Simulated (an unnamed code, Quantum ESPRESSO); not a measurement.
# Rb2Te (Fm-3m): from Born charge to LO-TO splitting

Aim: work out the LO frequency and the static dielectric constant of Rb2Te (Fm-3m) from one linear-response run, then check them.

Main program and level: Quantum ESPRESSO 8.0 development, patched; DFT LDA, scalar-relativistic, plane waves, PseudoDojo norm-conserving pseudopotentials.

### 1. The relaxed structure

Symmetry: Fm-3m, No. 225, cubic system. The conventional cell has a = 8.262 Å, b = 8.262 Å, c = 8.262 Å, α = 90.00°, β = 90.00°, γ = 90.00°. Rb has 4 Te at 3.58 Å nearest. Nearest to Te lie 8 Rb at 3.58 Å. Farther neighbours and most contacts between anions are not listed.

This is the cell after its relaxation at this level of theory, not the database cell from which that began.

### 2. What the response run gave

A linear-response run on the relaxed cell, with the response to an electric field; only its zone-centre results are used. Cutoff 68 Ry, k mesh 6×6×6.

Output:

```text
[banners, grids, parts of the stress and lines that vanish by symmetry left out]
Program PHONON v.8.0dev
     Dynamical matrices for q-points given in input
     (   1q-points):
[...]
Exchange-correlation= PW
                           (   1   4   0   0   0   0   0)
[...]
kinetic-energy cut-off    =      68.0000  Ry
     charge density cut-off    =     272.0000  Ry
     convergence threshold     =      1.0E-18
[...]
Exchange-correlation= PW
                           (   1   4   0   0   0   0   0)
[...]
q = (   0.0000000   0.0000000   0.0000000 )
     49 Sym.Ops. (with q -> -q+G )
     G cutoff =  839.8270  (  71921 G-vectors)     FFT grid: ( 60, 60, 60)
     number of k points=    16
[...]
Mode symmetry, O_h (m-3m)  point group:
[...]
Dielectric constant
[...]
End of electric fields calculation
          Dielectric constant in cartesian axis
          (       3.624127532      -0.000000000       0.000000000 )
          (      -0.000000000       3.624127532      -0.000000000 )
          (       0.000000000      -0.000000000       3.624127532 )
          Effective charges (d Force / dE) in cartesian axis without acoustic sum rule applied (asr)
           atom    1  Rb    Mean Z*:        0.94266
      Ex  (        0.94266        0.00000        0.00000 )
      Ey  (       -0.00000        0.94266        0.00000 )
      Ez  (        0.00000        0.00000        0.94266 )
           atom    2  Rb    Mean Z*:        0.94266
      Ex  (        0.94266        0.00000       -0.00000 )
      Ey  (       -0.00000        0.94266       -0.00000 )
      Ez  (       -0.00000       -0.00000        0.94266 )
           atom    3  Te    Mean Z*:       -1.88607
      Ex  (       -1.88607       -0.00000       -0.00000 )
      Ey  (       -0.00000       -1.88607        0.00000 )
      Ez  (       -0.00000        0.00000       -1.88607 )
          Effective charges Sum: Mean:       -0.00075
[...]
Effective charges (d Force / dE) in cartesian axis with asr applied:
           atom    1  Rb    Mean Z*:        0.94291
[...]
atom    2  Rb    Mean Z*:        0.94291
[...]
atom    3  Te    Mean Z*:       -1.88582
[...]
Dielectric constant from finite-differences
          (       3.624240745       0.000000000      -0.000000000 )
          (       0.000000000       3.624240745       0.000000000 )
          (      -0.000000000       0.000000000       3.624240745 )
[...]
(      -0.000000000      -0.000000000      -0.000000000 )
          (       0.000000000      -0.000000000       0.000000000 )
[...]
(       0.000000000      -0.000000000       0.000000000 )
          (       0.000000000       0.000000000       0.000000000 )
          (       0.000000000      -0.000000000      -0.000000000 )
          (      -0.000000000      -0.000000000      -0.000000000 )
          (       0.000000000       0.000000000       0.000000000 )
[...]
Representation #   1 modes #   1   2   3
[...]
End of self-consistent calculation
     Convergence has been achieved
     Representation #   2 modes #   4   5   6
[...]
End of self-consistent calculation
     Convergence has been achieved
     Representation #   3 modes #   7   8   9
[...]
End of self-consistent calculation
     Convergence has been achieved
[...]
Dielectric constant in cartesian axis
          (       3.624127532      -0.000000000       0.000000000 )
          (      -0.000000000       3.624127532      -0.000000000 )
          (       0.000000000      -0.000000000       3.624127532 )
          Effective charges (d Force / dE) in cartesian axis without acoustic sum rule applied (asr)
           atom    1  Rb    Mean Z*:        0.94266
      Ex  (        0.94266        0.00000        0.00000 )
      Ey  (       -0.00000        0.94266        0.00000 )
      Ez  (        0.00000        0.00000        0.94266 )
           atom    2  Rb    Mean Z*:        0.94266
      Ex  (        0.94266        0.00000       -0.00000 )
      Ey  (       -0.00000        0.94266       -0.00000 )
      Ez  (       -0.00000       -0.00000        0.94266 )
           atom    3  Te    Mean Z*:       -1.88607
      Ex  (       -1.88607       -0.00000       -0.00000 )
      Ey  (       -0.00000       -1.88607        0.00000 )
      Ez  (       -0.00000        0.00000       -1.88607 )
          Effective charges Sum: Mean:       -0.00075
[...]
Effective charges (d Force / dE) in cartesian axis with asr applied:
           atom    1  Rb    Mean Z*:        0.94291
[...]
atom    2  Rb    Mean Z*:        0.94291
[...]
atom    3  Te    Mean Z*:       -1.88582
[...]
q = (    0.000000000   0.000000000   0.000000000 )
[...]
freq (    1) =       0.031689 [THz] =       1.057030 [cm-1]
     freq (    2) =       0.031689 [THz] =       1.057030 [cm-1]
     freq (    3) =       0.031689 [THz] =       1.057030 [cm-1]
     freq (    4) =       2.279680 [THz] =      76.041930 [cm-1]
     freq (    5) =       2.279680 [THz] =      76.041930 [cm-1]
     freq (    6) =       2.279680 [THz] =      76.041930 [cm-1]
     freq (    7) =       2.727232 [THz] =      90.970681 [cm-1]
     freq (    8) =       2.727232 [THz] =      90.970681 [cm-1]
     freq (    9) =       2.727232 [THz] =      90.970681 [cm-1]
[...]
Mode symmetry, O_h (m-3m)  point group:
     freq (   1-   3) =          1.1  [cm-1]   --> T_1u G_15  G_4- I
     freq (   4-   6) =         76.0  [cm-1]   --> T_2g G_25' G_5+ R
     freq (   7-   9) =         91.0  [cm-1]   --> T_1u G_15  G_4- I

   JOB DONE.
```

| quantity | value |
| --- | --- |
| cell volume Ω (Å³) | 141.013 |
| mass of Rb (u) | 85.468 |
| mass of Te (u) | 127.600 |
| Born charge of Rb, raw (e) | 0.943 |
| Born charge of Te, raw (e) | -1.886 |
| ε∞ | 3.624 |
| ω(TO) after the sum rule (cm⁻¹) | 91.0 |

### 3. The calculation

The charges must sum to zero over the cell; taking off their mean, 0.000 e, leaves Z* = -1.886 e on Te. In the polar mode Te moves against the two Rb, so the reduced mass is μ = 127.60 × 170.94 / 298.54 = 73.061 u.

A longitudinal wave builds up a field that adds to the restoring force: ω(LO)² = ω(TO)² + 4π Z*² / (μ Ω ε∞), in Hartree atomic units. With μ = 133182 electron masses and Ω = 951.60 bohr³ the second term is 9.7304e-08 Ha², or 4687 cm⁻² (1 Ha = 219474.6 cm⁻¹).

So ω(LO) = √(8274 + 4687) = 113.8 cm⁻¹, and by the Lyddane-Sachs-Teller relation ε₀ = ε∞ (ω(LO)/ω(TO))² = 5.68.

### 4. Check against the program

The analysis program adds the same non-analytic term to the full matrix, here for q along (1 0 0).

Output:

```text
[banners, grids, parts of the stress and lines that vanish by symmetry left out]
[banner, memory and clock lines left out]
Program DYNMAT v.8.0dev

     Reading Dynamical Matrix from file g.dyn
     ...Force constants read
     ...epsilon and Z* read
     ...Raman cross sections read

     Polarizability (A^3 units)
     multiply by 0.533416 for Clausius-Mossotti correction (not under assume_isolated = 'mt')
        29.446555   -0.000000    0.000000
        -0.000000   29.446555   -0.000000
         0.000000   -0.000000   29.446555

     IR activities are in (D/A)^2/amu units
     Raman activities are in A^4/amu units
     multiply Raman by 0.080959 for Clausius-Mossotti correction (not under assume_isolated = 'mt')

# mode   [cm-1]    [THz]      IR          Raman   depol.fact
    1     -0.00   -0.0000    0.0000         0.0000    0.7429
    2      0.00    0.0000    0.0000         0.0000    0.7159
[...]
8     90.96    2.7269    1.1230         0.0000    0.3916
    9    113.84    3.4130    1.1230         0.0000    0.7473

[end of the log left out, with the tail of the file of modes that dynmat.x writes under the same name]
```

ε₀ comes from the program's run without a direction of q.

| quantity | by hand | program |
| --- | --- | --- |
| ω(LO) (cm⁻¹) | 113.8 | 113.8 |
| ε₀ | 5.68 | 5.68 |

### 5. Summary of results

```json
{
 "TO mode": "90.96 cm⁻¹",
 "LO mode": "113.8 cm⁻¹",
 "static dielectric constant": "5.677"
}
```

**Reading.** The LO mode of Rb2Te (Fm-3m) lies at 114 cm⁻¹, 23 cm⁻¹ above the TO mode; the formula meets the program within 0.1 cm⁻¹, as it must for a cubic crystal with one polar mode. ω(LO)² − ω(TO)² goes with Z*²/ε∞: an error of 5 % in ε∞ would move the LO mode by 1.0 cm⁻¹, and semilocal functionals tend to overestimate ε∞. These are harmonic values at zero temperature, at the volume of this functional, for the structure held cubic; stability elsewhere in the zone is no part of this calculation.

Measured cost of this study's runs, whether or not they are used above (LDA, Rb2Te, 3 atoms, k-mesh 6×6×6, cutoff 68 Ry), on shared hosts:

| program | run | hardware | runs | wall time |
| --- | --- | --- | --- | --- |
| Quantum ESPRESSO's pw.x | SCF | 8 MPI ranks of Arm Neoverse V1 | 1 | 12 s |
| Quantum ESPRESSO's ph.x | phonons by linear response | 8 MPI ranks of Arm Neoverse V1 | 1 | 15 min |
| Quantum ESPRESSO's dynmat.x | zone-centre modes, IR and Raman | 1 thread of Arm Neoverse V1 | 2 | 0.45 to 0.46 s each |

Each time is that of one step. Some steps read the files of earlier runs, which need not all be listed here.

[Host names and launcher messages were left out of these logs when they were recorded.]

[Logs are printed without paths, hosts, clocks, repeated set-up lines and the standing remarks that a program may print on its own settings, such as how far it seeks lower states.]

[Hosts, paths, dates, database ids (printed as entryN), source tags and the programs' standing remarks are cut or masked in the printed files.]
